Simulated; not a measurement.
# F_As in BAs (F-43m), charge +2

Wanted: the geometry of F_As at charge +2 in BAs (F-43m), and the states that it brings. We take a cell of 64 host atoms with 1 As taken out and 1 F put in.

Method: plane-wave PAW DFT, PBE; relaxation and single points of a defect supercell at fixed charge in a uniform background.

### 1. The structure

The cell holds 64 atoms: 32 B, 31 As and 1 F. Its edges and angles: a = 9.619 Å, b = 9.619 Å, c = 9.619 Å, α = 90.0°, β = 90.0°, γ = 90.0°. It derives from BAs (space group F-43m). Nearest the centre at fractional (0.375, 0.375, 0.375): F8 at 0.00 Å, B12 at 2.08 Å, B19 at 2.08 Å, B34 at 2.08 Å, B57 at 2.08 Å, As7 at 3.40 Å, As6 at 3.40 Å, As5 at 3.40 Å. The cell carries charge +2.

Coordinates:

```xyz
64
Lattice="9.6186 0.0000 0.0000 0.0000 0.0000 -9.6186 0.0000 9.6186 0.0000" Properties=species:S:1:pos:R:3 pbc="T T T"
B     0.0000    0.0000    0.0000
B     0.0000    2.4047   -2.4047
B     2.4047    2.4047    0.0000
B     2.4047    0.0000   -2.4047
As    1.2023    3.6070   -1.2023
As    1.2023    1.2023   -3.6070
As    3.6070    1.2023   -1.2023
F     3.6070    3.6070   -3.6070
B     0.0000    4.8093    0.0000
B     0.0000    7.2140   -2.4047
B     2.4047    7.2140    0.0000
B     2.4047    4.8093   -2.4047
As    1.2023    8.4163   -1.2023
As    1.2023    6.0116   -3.6070
As    3.6070    6.0116   -1.2023
As    3.6070    8.4163   -3.6070
B     0.0000    0.0000   -4.8093
B     0.0000    2.4047   -7.2140
B     2.4047    2.4047   -4.8093
B     2.4047    0.0000   -7.2140
As    1.2023    3.6070   -6.0116
As    1.2023    1.2023   -8.4163
As    3.6070    1.2023   -6.0116
As    3.6070    3.6070   -8.4163
B     0.0000    4.8093   -4.8093
B     0.0000    7.2140   -7.2140
B     2.4047    7.2140   -4.8093
B     2.4047    4.8093   -7.2140
As    1.2023    8.4163   -6.0116
As    1.2023    6.0116   -8.4163
As    3.6070    6.0116   -6.0116
As    3.6070    8.4163   -8.4163
B     4.8093    0.0000    0.0000
B     4.8093    2.4047   -2.4047
B     7.2140    2.4047    0.0000
B     7.2140    0.0000   -2.4047
As    6.0116    3.6070   -1.2023
As    6.0116    1.2023   -3.6070
As    8.4163    1.2023   -1.2023
As    8.4163    3.6070   -3.6070
B     4.8093    4.8093    0.0000
B     4.8093    7.2140   -2.4047
B     7.2140    7.2140    0.0000
B     7.2140    4.8093   -2.4047
As    6.0116    8.4163   -1.2023
As    6.0116    6.0116   -3.6070
As    8.4163    6.0116   -1.2023
As    8.4163    8.4163   -3.6070
B     4.8093    0.0000   -4.8093
B     4.8093    2.4047   -7.2140
B     7.2140    2.4047   -4.8093
B     7.2140    0.0000   -7.2140
As    6.0116    3.6070   -6.0116
As    6.0116    1.2023   -8.4163
As    8.4163    1.2023   -6.0116
As    8.4163    3.6070   -8.4163
B     4.8093    4.8093   -4.8093
B     4.8093    7.2140   -7.2140
B     7.2140    7.2140   -4.8093
B     7.2140    4.8093   -7.2140
As    6.0116    8.4163   -6.0116
As    6.0116    6.0116   -8.4163
As    8.4163    6.0116   -6.0116
As    8.4163    8.4163   -8.4163
```

Known beforehand: the electronic dielectric constant, 9.86, and the static one, 9.94, from a response run on this crystal (DFPT, PBE) at that run's own cell.

The cell's shortest repeat is 9.6 Å.

The total moment is held at 2 μB.

### 2. Relaxation, PBE

Each atom starts 0.03 Å or so off its site in a random direction: a symmetric start keeps its symmetry, and would miss off-centre moves and Jahn–Teller distortions. Forces are taken at the zone centre alone. The cell holds 2 electrons fewer than the neutral one, with a uniform background that keeps it neutral on the whole. The moment is locked at 2 μB to get this spin state; other moments, where tried, are runs of their own.

The input, qp2_M2.relax_smeared/input.yaml:

```yaml
crystal:
  lattice:
    - [4.80930556, 0.0, 0.0]
    - [0.0, 0.0, -4.80930556]
    - [0.0, 4.80930556, 0.0]
  atoms:
    - { symbol: B, position: [0.0, 0.0, 0.0] }
    - { symbol: B, position: [0.0, 0.5, 0.5] }
    - { symbol: B, position: [0.5, 0.0, 0.5] }
    - { symbol: B, position: [0.5, 0.5, 0.0] }
    - { symbol: As, position: [0.25, 0.25, 0.75] }
    - { symbol: As, position: [0.25, 0.75, 0.25] }
    - { symbol: As, position: [0.75, 0.25, 0.25] }
    - { symbol: As, position: [0.75, 0.75, 0.75] }
  supercell: [2, 2, 2]
  defects: [{ substitution: { at: 7, symbol: F } }]
total_charge: 2
basis:
  ecutwfc: 420
  xc_grid: 2
hamiltonian:
  xc: pbe
  pseudopotentials: { kind: paw, paw: { folder: soft_1 } }
kpoints:
  mp_grid: { grid: [1, 1, 1] }
magnetization:
  spin_polarized: true
  initial_magnetization: 2
  spin_locking: { lock_magnetization: hard }
scf:
  occupations: { method: fermi_dirac, width: 0.01 }
  max_iter: 60
output:
  forces: true
  charged_corrections: { epsilon: 9.86, static_epsilon: 9.94 }
relax:
  f_tol: 0.008
  max_steps: 80
  random_displacement: { amplitude: 0.03, seed: 6 }
checkpoint:
  write: "../qp2_M2.relax_smeared.run"
  compress: false
  write_wavefunctions: true
  write_every: 100000
```

Run with:

```
$ dft run input.yaml --threads 4 --pin off --max-ram 7536MiB --backend cpu --events-out ev --progress --plain --runs-dir out
```

Numbers of over 12 decimals in the logs are rounded to 6 here.

The log of the run:

```text
[... repeated set-up lines and file paths are left out, and long positions are rounded to six places ...]
Engine: dft, aarch64-unknown-linux-gnu
Pseudopotentials: kind: paw
Pseudopotential: B, paw, valence charge 3, recommended cutoff 420 eV (normal), soft_1/B.paw
Pseudopotential: As, paw, valence charge 15, recommended cutoff 420 eV (normal), soft_1/As.paw
Pseudopotential: F, paw, valence charge 7, recommended cutoff 420 eV (normal), soft_1/F.paw
Functional definition: PBE
  parameter kappa = 0.804
  parameter beta = 0.066725
  exchange = pbe_x(kappa = kappa, mu = beta*pi^2/3)
  correlation = pbe_c(beta = beta)
Crystal: 64 atoms, lattice volume = 889.892 Å³
Basis set: ecut = 420 eV, 17365 PW (Γ), exchange–correlation on 144×144×144 points (8 copies of the dense FFT grid, shifted against one another)
Bands: 348, of which v1, the nominal top of the filled ones, is band 283 counted from 1 (282 counted from 0)
Symmetry: 1 space group operations
k-points: 1
Non-local potential: B, projectors of the file, l = 0: 2, l = 1: 2, l = 2: 1
Non-local potential: As, projectors of the file, l = 0: 2, l = 1: 2, l = 2: 3, l = 3: 1
Non-local potential: F, projectors of the file, l = 0: 2, l = 1: 2, l = 2: 1
PAW form: soft (Blöchl's): semilocal exchange-correlation on the pseudo side does not see the compensation charge
PAW one-centre angular grid: B, 110 points (default); XC on 64 Gauss nodes
PAW one-centre angular grid: As, 590 points (default); XC on 64 Gauss nodes
PAW one-centre angular grid: F, 110 points (default); XC on 64 Gauss nodes
Initial density: superposition of atomic densities (chi_scale 0.1, normalization cell, long waves 12 % of neutral atoms scaled as one to the charged cell's electrons (reshape's long-wave potential 1.12 eV rms, cloud 1.41 Å wide))
Starting moments: Σ|m| = 2 μB on 64 of 64 sites
Initial wavefunctions: pseudopotential atomic-orbital guess
Functional: x = pbe(κ = 0.804, μ = 0.219515), c = pbe(β = 0.066725)
SCF iter   1: F=—  HF=-156412.230986 eV  |F-HF|=—  |Δ(HF+E_count)|=         —  Δρ=8.68e-2 (↑8.68e-2 ↓8.65e-2)  dr2=5.94e2  dr2_m=6.02e-2  M=2.000 μB ∫|m|=2.006 μB  β_m=0.30  ethr=3.10e-3  ⟨swp⟩=5.0  Hψ=2452  notcnv=0  defer=59
preconditioner: auto → Resta (q_TF=auto, 2.530 Å⁻¹)  ε∞=4.6  [insulator: Δε(μ)=0.034 eV  Ē_g=10.492 eV  σ=0.010 eV  W_gap=0.69  n_scr=250 (ndim 8)  ℏωp=19.9 eV  f_vac=0.000  D(μ)=44.67/eV (n_scr^D=436)  ε∞_Penn≈4.6]
spin=Collinear: Resta preconditioning applied to the charge; magnetization (m = ρ↑ − ρ↓) channel mixes plain (no charge-response kernel on spin).
SCF iter   2: F=—  HF=-156359.236470 eV  |F-HF|=—  |Δ(HF+E_count)|=    5.30e1  Δρ=3.68e-2 (↑3.68e-2 ↓3.64e-2)  dr2=3.81e1  dr2_m=4.55e-2  M=2.000 μB ∫|m|=2.004 μB  β_m=0.29  ethr=3.10e-3  ⟨swp⟩=10.0  Hψ=3780  notcnv=0  defer=101
SCF iter   3: F=—  HF=-156353.676085 eV  |F-HF|=—  |Δ(HF+E_count)|=    5.56e0  Δρ=2.25e-2 (↑2.24e-2 ↓2.25e-2)  dr2=1.82e1  dr2_m=3.77e-2  M=2.000 μB ∫|m|=2.013 μB  β_m=0.65  ethr=3.10e-3  ⟨swp⟩=6.0  Hψ=1152  notcnv=0  defer=103
SCF iter   4: F=—  HF=-156349.521849 eV  |F-HF|=—  |Δ(HF+E_count)|=    4.15e0  Δρ=1.24e-2 (↑1.24e-2 ↓1.09e-2)  dr2=5.79e0  dr2_m=7.10e-3  M=2.000 μB ∫|m|=2.115 μB  β_m=0.82  ethr=3.10e-3  ⟨swp⟩=5.5  Hψ=1179  notcnv=0  defer=104
SCF iter   5: F=—  HF=-156348.793159 eV  |F-HF|=—  |Δ(HF+E_count)|=   7.29e-1  Δρ=5.25e-3 (↑5.25e-3 ↓4.83e-3)  dr2=6.35e-1  dr2_m=3.24e-3  M=2.000 μB ∫|m|=2.095 μB  β_m=0.80  ethr=1.02e-3  ⟨swp⟩=8.5  Hψ=1241  notcnv=0  defer=103
SCF iter   6: F=—  HF=-156348.740248 eV  |F-HF|=—  |Δ(HF+E_count)|=   5.29e-2  Δρ=2.60e-3 (↑9.68e-4 ↓2.60e-3)  dr2=2.46e-1  dr2_m=1.45e-2  M=2.000 μB ∫|m|=2.088 μB  β_m=0.80  ethr=1.12e-4  ⟨swp⟩=5.0  Hψ=1128  notcnv=0  defer=102
SCF iter   7: F=—  HF=-156348.768276 eV  |F-HF|=—  |Δ(HF+E_count)|=   2.80e-2  Δρ=1.43e-3 (↑4.73e-4 ↓1.43e-3)  dr2=6.90e-2  dr2_m=3.52e-3  M=2.000 μB ∫|m|=2.071 μB  β_m=0.90  ethr=4.35e-5  ⟨swp⟩=6.0  Hψ=898  notcnv=0  defer=102
SCF iter   8: F=—  HF=-156348.775720 eV  |F-HF|=—  |Δ(HF+E_count)|=   7.44e-3  Δρ=5.35e-4 (↑5.35e-4 ↓3.45e-4)  dr2=1.24e-2  dr2_m=1.85e-4  M=2.000 μB ∫|m|=2.065 μB  β_m=0.76  ethr=1.22e-5  ⟨swp⟩=5.5  Hψ=1251  notcnv=0  defer=102
SCF iter   9: F=—  HF=-156348.771295 eV  |F-HF|=—  |Δ(HF+E_count)|=   4.43e-3  Δρ=2.55e-4 (↑2.55e-4 ↓1.64e-4)  dr2=4.15e-3  dr2_m=6.74e-5  M=2.000 μB ∫|m|=2.064 μB  β_m=0.88  ethr=2.20e-6  ⟨swp⟩=4.5  Hψ=1190  notcnv=0  defer=102
SCF iter  10: F=—  HF=-156348.770874 eV  |F-HF|=—  |Δ(HF+E_count)|=   4.21e-4  Δρ=1.66e-4 (↑7.01e-5 ↓1.66e-4)  dr2=8.32e-4  dr2_m=5.29e-5  M=2.000 μB ∫|m|=2.063 μB  β_m=0.91  ethr=7.34e-7  ⟨swp⟩=4.5  Hψ=840  notcnv=0  defer=102
SCF iter  11: F=—  HF=-156348.771245 eV  |F-HF|=—  |Δ(HF+E_count)|=   3.71e-4  Δρ=2.88e-5 (↑1.95e-5 ↓2.88e-5)  dr2=1.56e-5  dr2_m=2.12e-6  M=2.000 μB ∫|m|=2.063 μB  β_m=0.93  ethr=1.47e-7  ⟨swp⟩=2.5  Hψ=967  notcnv=0  defer=102
SCF iter  12: F=—  HF=-156348.771252 eV  |F-HF|=—  |Δ(HF+E_count)|=   7.35e-6  Δρ=1.55e-5 (↑5.95e-6 ↓1.55e-5)  dr2=5.01e-6  dr2_m=6.24e-7  M=2.000 μB ∫|m|=2.063 μB  β_m=0.88  ethr=2.75e-9  ⟨swp⟩=3.5  Hψ=1169  notcnv=0  defer=102
SCF iter  13: F=—  HF=-156348.771253 eV  |F-HF|=—  |Δ(HF+E_count)|=   7.76e-7  Δρ=6.72e-6 (↑4.87e-6 ↓6.72e-6)  dr2=1.31e-6  dr2_m=1.92e-7  M=2.000 μB ∫|m|=2.063 μB  β_m=0.91  ethr=2.83e-10  ⟨swp⟩=3.5  Hψ=2463  notcnv=0
SCF iter  14: F=—  HF=-156348.771253 eV  |F-HF|=—  |Δ(HF+E_count)|=   4.50e-7  Δρ=3.20e-6 (↑1.66e-6 ↓3.20e-6)  dr2=1.28e-7  dr2_m=3.82e-8  M=2.000 μB ∫|m|=2.063 μB  β_m=0.95  ethr=2.32e-10  ⟨swp⟩=5.5  Hψ=2366  notcnv=0
SCF iter  15: F=-156348.771253 eV  HF=-156348.771253 eV  |F-HF|=5.12e-8  |Δ(HF+E_count)|=   1.23e-7  Δρ=1.30e-6 (↑1.00e-6 ↓1.30e-6)  dr2=7.54e-8  dr2_m=4.65e-9  M=2.000 μB ∫|m|=2.063 μB  ethr=2.26e-11  ⟨swp⟩=4.5  Hψ=1827  notcnv=0
SCF 1 converged in 15 iterations: F = -156348.771253 eV  dr2 = 7.54e-8
  greatest PAW one-centre occupation: 0.999 electrons in one spin orbital (limit 2), on the As atom at site 31 (counted from 0), in its partial waves of l = 2
relax step   1: F+E_penalty+E_count = -156348.77125339 eV  Δ(F+E_penalty+E_count) = +0.000e0 eV  max|allowed force component| = 1.107e0 eV/Å  Δτ_max = 0.0000 Å  (15 SCF iters, dr2 threshold 1.60e-6 eV, accepted)
[... the SCF cycles and remarks between the steps are left out from here to the last step ...]
relax step   2: F+E_penalty+E_count = -156349.40042814 eV  Δ(F+E_penalty+E_count) = -6.292e-1 eV  max|allowed force component| = 4.788e-1 eV/Å  Δτ_max = 0.0850 Å  (9 SCF iters, dr2 threshold 7.66e-5 eV, accepted)
[...]
relax step  11: F+E_penalty+E_count = -156350.87963143 eV  Δ(F+E_penalty+E_count) = -9.847e-3 eV  max|allowed force component| = 1.042e-1 eV/Å  Δτ_max = 0.0443 Å  (10 SCF iters, accepted)
relax step  12: F+E_penalty+E_count = -156350.87743913 eV  Δ(F+E_penalty+E_count) = +2.192e-3 eV  max|allowed force component| = 9.827e-2 eV/Å  Δτ_max = 0.0533 Å  (9 SCF iters, dr2 threshold 6.78e-7 eV, rejected (line search))
relax step  13: F+E_penalty+E_count = -156350.88136161 eV  Δ(F+E_penalty+E_count) = -1.730e-3 eV  max|allowed force component| = 8.056e-2 eV/Å  Δτ_max = 0.0261 Å  (10 SCF iters, accepted)
relax step  14: F+E_penalty+E_count = -156350.87905418 eV  Δ(F+E_penalty+E_count) = +2.307e-3 eV  max|allowed force component| = 5.963e-2 eV/Å  Δτ_max = 0.0258 Å  (7 SCF iters, dr2 threshold 3.75e-6 eV, rejected (line search))
relax step  15: F+E_penalty+E_count = -156350.88200467 eV  Δ(F+E_penalty+E_count) = -6.431e-4 eV  max|allowed force component| = 9.564e-3 eV/Å  Δτ_max = 0.0127 Å  (9 SCF iters, accepted)
SCF iter   1: F=—  HF=-156350.882334 eV  |F-HF|=—  |Δ(HF+E_count)|=         —  Δρ=2.40e-4 (↑2.40e-4 ↓2.27e-4)  dr2=2.17e-3  dr2_m=7.69e-6  M=2.000 μB ∫|m|=2.180 μB  β_m=0.30  ethr=2.31e-6  ⟨swp⟩=4.0  Hψ=1410  notcnv=0  defer=112
SCF iter   2: F=—  HF=-156350.881958 eV  |F-HF|=—  |Δ(HF+E_count)|=   3.76e-4  Δρ=1.53e-4 (↑1.53e-4 ↓1.49e-4)  dr2=7.59e-4  dr2_m=1.39e-6  M=2.000 μB ∫|m|=2.181 μB  β_m=0.52  ethr=3.84e-7  ⟨swp⟩=2.0  Hψ=856  notcnv=0  defer=112
SCF iter   3: F=—  HF=-156350.881715 eV  |F-HF|=—  |Δ(HF+E_count)|=   2.43e-4  Δρ=3.50e-5 (↑3.50e-5 ↓3.47e-5)  dr2=4.32e-5  dr2_m=4.86e-8  M=2.000 μB ∫|m|=2.181 μB  β_m=0.62  ethr=1.34e-7  ⟨swp⟩=2.0  Hψ=840  notcnv=0  defer=112
SCF iter   4: F=—  HF=-156350.882103 eV  |F-HF|=—  |Δ(HF+E_count)|=   3.88e-4  Δρ=1.21e-5 (↑1.21e-5 ↓1.17e-5)  dr2=3.91e-6  dr2_m=2.28e-8  M=2.000 μB ∫|m|=2.181 μB  β_m=0.81  ethr=7.64e-9  ⟨swp⟩=2.5  Hψ=841  notcnv=0  defer=112
SCF iter   5: F=—  HF=-156350.882104 eV  |F-HF|=—  |Δ(HF+E_count)|=   1.73e-7  Δρ=4.44e-6 (↑4.44e-6 ↓4.13e-6)  dr2=9.18e-7  dr2_m=7.08e-9  M=2.000 μB ∫|m|=2.181 μB  β_m=0.77  ethr=6.90e-10  ⟨swp⟩=2.0  Hψ=840  notcnv=0  defer=112
SCF iter   6: F=—  HF=-156350.882104 eV  |F-HF|=—  |Δ(HF+E_count)|=   9.02e-9  Δρ=1.79e-6 (↑1.79e-6 ↓1.75e-6)  dr2=8.31e-8  dr2_m=4.02e-10  M=2.000 μB ∫|m|=2.181 μB  β_m=0.84  ethr=1.62e-10  ⟨swp⟩=2.0  Hψ=841  notcnv=0  defer=112
SCF iter   7: F=-156350.882104 eV  HF=-156350.882104 eV  |F-HF|=5.53e-10  |Δ(HF+E_count)|=   5.06e-8  Δρ=7.42e-7 (↑7.42e-7 ↓7.21e-7)  dr2=1.52e-8  dr2_m=1.40e-10  M=2.000 μB ∫|m|=2.181 μB  ethr=1.13e-11  ⟨swp⟩=4.0  Hψ=2012  notcnv=0
SCF 16 converged in 7 iterations: F = -156350.882104 eV  dr2 = 1.52e-8
relax step  16: F+E_penalty+E_count = -156350.88210360 eV  Δ(F+E_penalty+E_count) = -9.894e-5 eV  max|allowed force component| = 2.710e-3 eV/Å  Δτ_max = 0.0097 Å  (7 SCF iters, accepted)
NSCF: frozen V_eff on 1 k-points
the band table was solved once a step of the walk had ended and its energy, with any forces and stress, was formed, with the checks that follow a solve (2544 applications of the Hamiltonian). They found nothing against the state; [...]
SCF converged after 7 iterations
Stability checked in part: among states of this total moment the steps that led to this state did not find it unstable. No probe was made; neither looks for a lower state of another moment (fixed_total_moment; see scf.lower_state_search)
Magnetization: 2.0000 μB (284.0000 up, 282.0000 down)
Absolute magnetization: 2.1862 μB (∫|ρ↑−ρ↓|, with the PAW one-centre terms)
Spin contamination: 0.0161 ħ² per cell (⟨S²⟩ above its minimum at these occupations)
Per-site moments (μB) at R_I (Å): [(0.011606, 0.857385), (0.017074, 0.853874), (0.024170, 0.854563), [... 61 left out ...]
Free energy (F): -156350.882104 eV
Harris-Foulkes:  -156350.882104 eV  (|F-HF|=5.53e-10)
Internal energy: -156350.882060 eV  (E = F + TS)
E sigma→0 (E₀):  -156350.882082 eV
Entropy (-TS):   -0.000043 eV (-0.001 meV/atom)
Fermi energy:    10.047484 (↑ 10.547440, ↓ 9.972544) eV
--- Per-component energies (eV) ---
  E_band       = -7046.111674
  E_kinetic    = 4755.305294
  E_local      = -62813.476862  (includes V_loc(G=0)·N_el)
  E_nonlocal   = -11819.363058
  E_hartree    = 35048.778903
  E_xc         = -3281.098035
  E_vxc        = -3586.432504  (∫ρ·V_xc dr)
  E_paw        = -65148.575958  (= ΣΔE_a)
  E_vpaw       = -3679.706615  (= ΣTr[D̂ρ^β])
  E_aug_tail   = 0.000545  (compensation charges beyond the density's cutoff)
  E_ewald      = -53092.452889
  E_smearing   = -0.000043  (= −TS)
  E_closure    = 0.000000  (closes the sum)
  E_deformation_potential = 32.694708  (in the stress; not in F)
  Σ components = -156350.882104   (vs F -156350.882104, Δ=0.00e0)
--- Forces (eV/Å), atoms counted from 1 ---
  atom   1  B      0.00055166     0.00055854    -0.00013268
  atom   2  B      0.00042763     0.00020704    -0.00006087
  [... 2 atoms left out ...]
  atom   5  As     0.00000516    -0.00036757    -0.00027953
  atom   6  As    -0.00059163    -0.00013740     0.00061803
  atom   7  As    -0.00032518     0.00024078    -0.00019596
  atom   8  F     -0.00018450     0.00000515     0.00041221
  [... 3 atoms left out ...]
  atom  12  B      0.00028196     0.00000140    -0.00024400
  [... 6 atoms left out ...]
  atom  19  B      0.00047773     0.00038717     0.00072989
  [... 1 atom left out ...]
  atom  21  As    -0.00034059     0.00067212     0.00000690
  [... 1 atom left out ...]
  atom  23  As     0.00048541    -0.00017942    -0.00037275
  [... 10 atoms left out ...]
  atom  34  B      0.00003024     0.00013886    -0.00027683
  [... 22 atoms left out ...]
  atom  57  B      0.00175711     0.00171108    -0.00222185
  [... 7 atoms left out ...]
  max |Σ_I F_I| component: 1.20e-4 eV/Å
--- Charged-cell corrections in eV (Makov–Payne, q = +2.000 e, ε = 9.940) ---
  F (periodic)     = -156350.882104  (uncorrected; the corrections below are reported, never added to it)
  E_corr1          = +0.854649  (monopole, q²α_M/2εL)
  F Makov-Payne    = -156350.027454  (F + E_corr1; no measured alignment; for a localised charge, not one spread in a band: unchecked)
  no potential alignment in this run, which stands beside a crystal: run the host's input off dft write-host-input, and read the two finished runs by dft place-levels (neither reads a slab, a wire or a sheet, whose cell leaves a vacuum)
--- Band table (eV) ---
  k-point 0 ↑: bands = ["-25.7474", "-25.7460", "-25.7449", "-25.7446", [... 340 left out ...] "16.1422", "16.1431", "16.1545", "16.1890"]
  k-point 0 ↓: bands = ["-25.7453", "-25.7438", "-25.7412", "-25.7407", [... 340 left out ...] "16.1650", "16.1771", "16.1889", "16.2147"]
--- Relaxed structure (16 steps of the walk, 13 accepted, 0 SCFs on fresh bases) ---
  F+E_penalty+E_count = -156350.88210360 eV   max|allowed force component| = 2.710e-3 eV/Å
  atoms:
    - { symbol: B, position: [-0.000293, 0.000474, -0.000723] }
    - { symbol: B, position: [-0.001303, 0.250833, 0.249468] }
    [... 2 atoms left out ...]
    - { symbol: As, position: [0.125121, 0.124281, 0.373040] }
    - { symbol: As, position: [0.124376, 0.372332, 0.123941] }
    - { symbol: As, position: [0.373475, 0.124281, 0.124687] }
    - { symbol: F, position: [0.416497, 0.418299, 0.416057] }
    [... 3 atoms left out ...]
    - { symbol: B, position: [0.229366, 0.228979, 0.519859] }
    [... 6 atoms left out ...]
    - { symbol: B, position: [0.229146, 0.520204, 0.228713] }
    [... 1 atom left out ...]
    - { symbol: As, position: [0.124645, 0.625479, 0.376584] }
    [... 1 atom left out ...]
    - { symbol: As, position: [0.377017, 0.625479, 0.124212] }
    [... 10 atoms left out ...]
    - { symbol: B, position: [0.520291, 0.228979, 0.228935] }
    [... 22 atoms left out ...]
    - { symbol: B, position: [0.500977, 0.502355, 0.500544] }
    [... 7 atoms left out ...]
```

Run time: 4 min. Hardware: 4 threads of Arm Neoverse V2, shared host; peak memory 2.1 GiB; 16 min of CPU time.

Relaxation path:

```tsv
step	energy less that of the first step (eV)	largest force component (eV/Å)
1	0.0000	1.1074
2	-0.6292	0.4788
3	-0.8931	0.3819
4	-1.0356	0.4372
5	-1.1909	0.6288
6	-1.4170	0.9089
7	-1.6561	0.8528
8	-1.9450	0.5675
9	-2.0985	0.1370
10	-2.0869	0.1658
11	-2.1084	0.1042
12	-2.1062	0.0983
13	-2.1101	0.0806
14	-2.1078	0.0596
15	-2.1108	0.0096
16	-2.1109	0.0027
```

Relaxation steps 10, 12, 14 were tried and not accepted.

The atoms that moved most (Å, from the sites as typed, ahead of the random displacement, the mean shift of all atoms taken out):

```tsv
atom	dx	dy	dz	length
F8	0.395	0.395	-0.412	0.694
B12	-0.203	0.191	0.207	0.347
B34	0.191	-0.203	0.207	0.347
B19	-0.205	-0.205	-0.190	0.346
As6	-0.010	-0.010	0.030	0.034
As46	0.017	0.017	0.007	0.024
As31	0.007	0.021	-0.010	0.024
As53	0.021	0.007	-0.010	0.024
```

The largest force component ends at 0.0027 eV/Å, within the tolerance of 0.008 eV/Å. The energy fell by 2.11 eV, counted from the randomly displaced start.

Neighbours of F8 at the end:

```tsv
atom	distance (Å)
B57	1.405
B19	2.730
B34	2.748
B12	2.748
As53	2.879
As31	2.879
As46	2.896
As23	3.463
As21	3.463
As38	3.470
As14	3.470
As37	3.489
As15	3.489
```

Among the atoms that came to bonding distance: B57–F8 1.41 Å (from 2.08).

[end of part 1 of 2]

[Logs are printed without paths, hosts, clocks, repeated set-up lines and the standing remarks that a program may print on its own settings, such as how far it seeks lower states.]

[Hosts, paths, dates, database ids (printed as entryN), source tags and the programs' standing remarks are cut or masked in the printed files.]

[A defect's name tells the site on which it was built; relaxed atoms can leave that site.]

[For some hosts the program warned that the k-mesh of the response run may be too coarse for force constants and the static dielectric constant; such warnings are not shown here.]
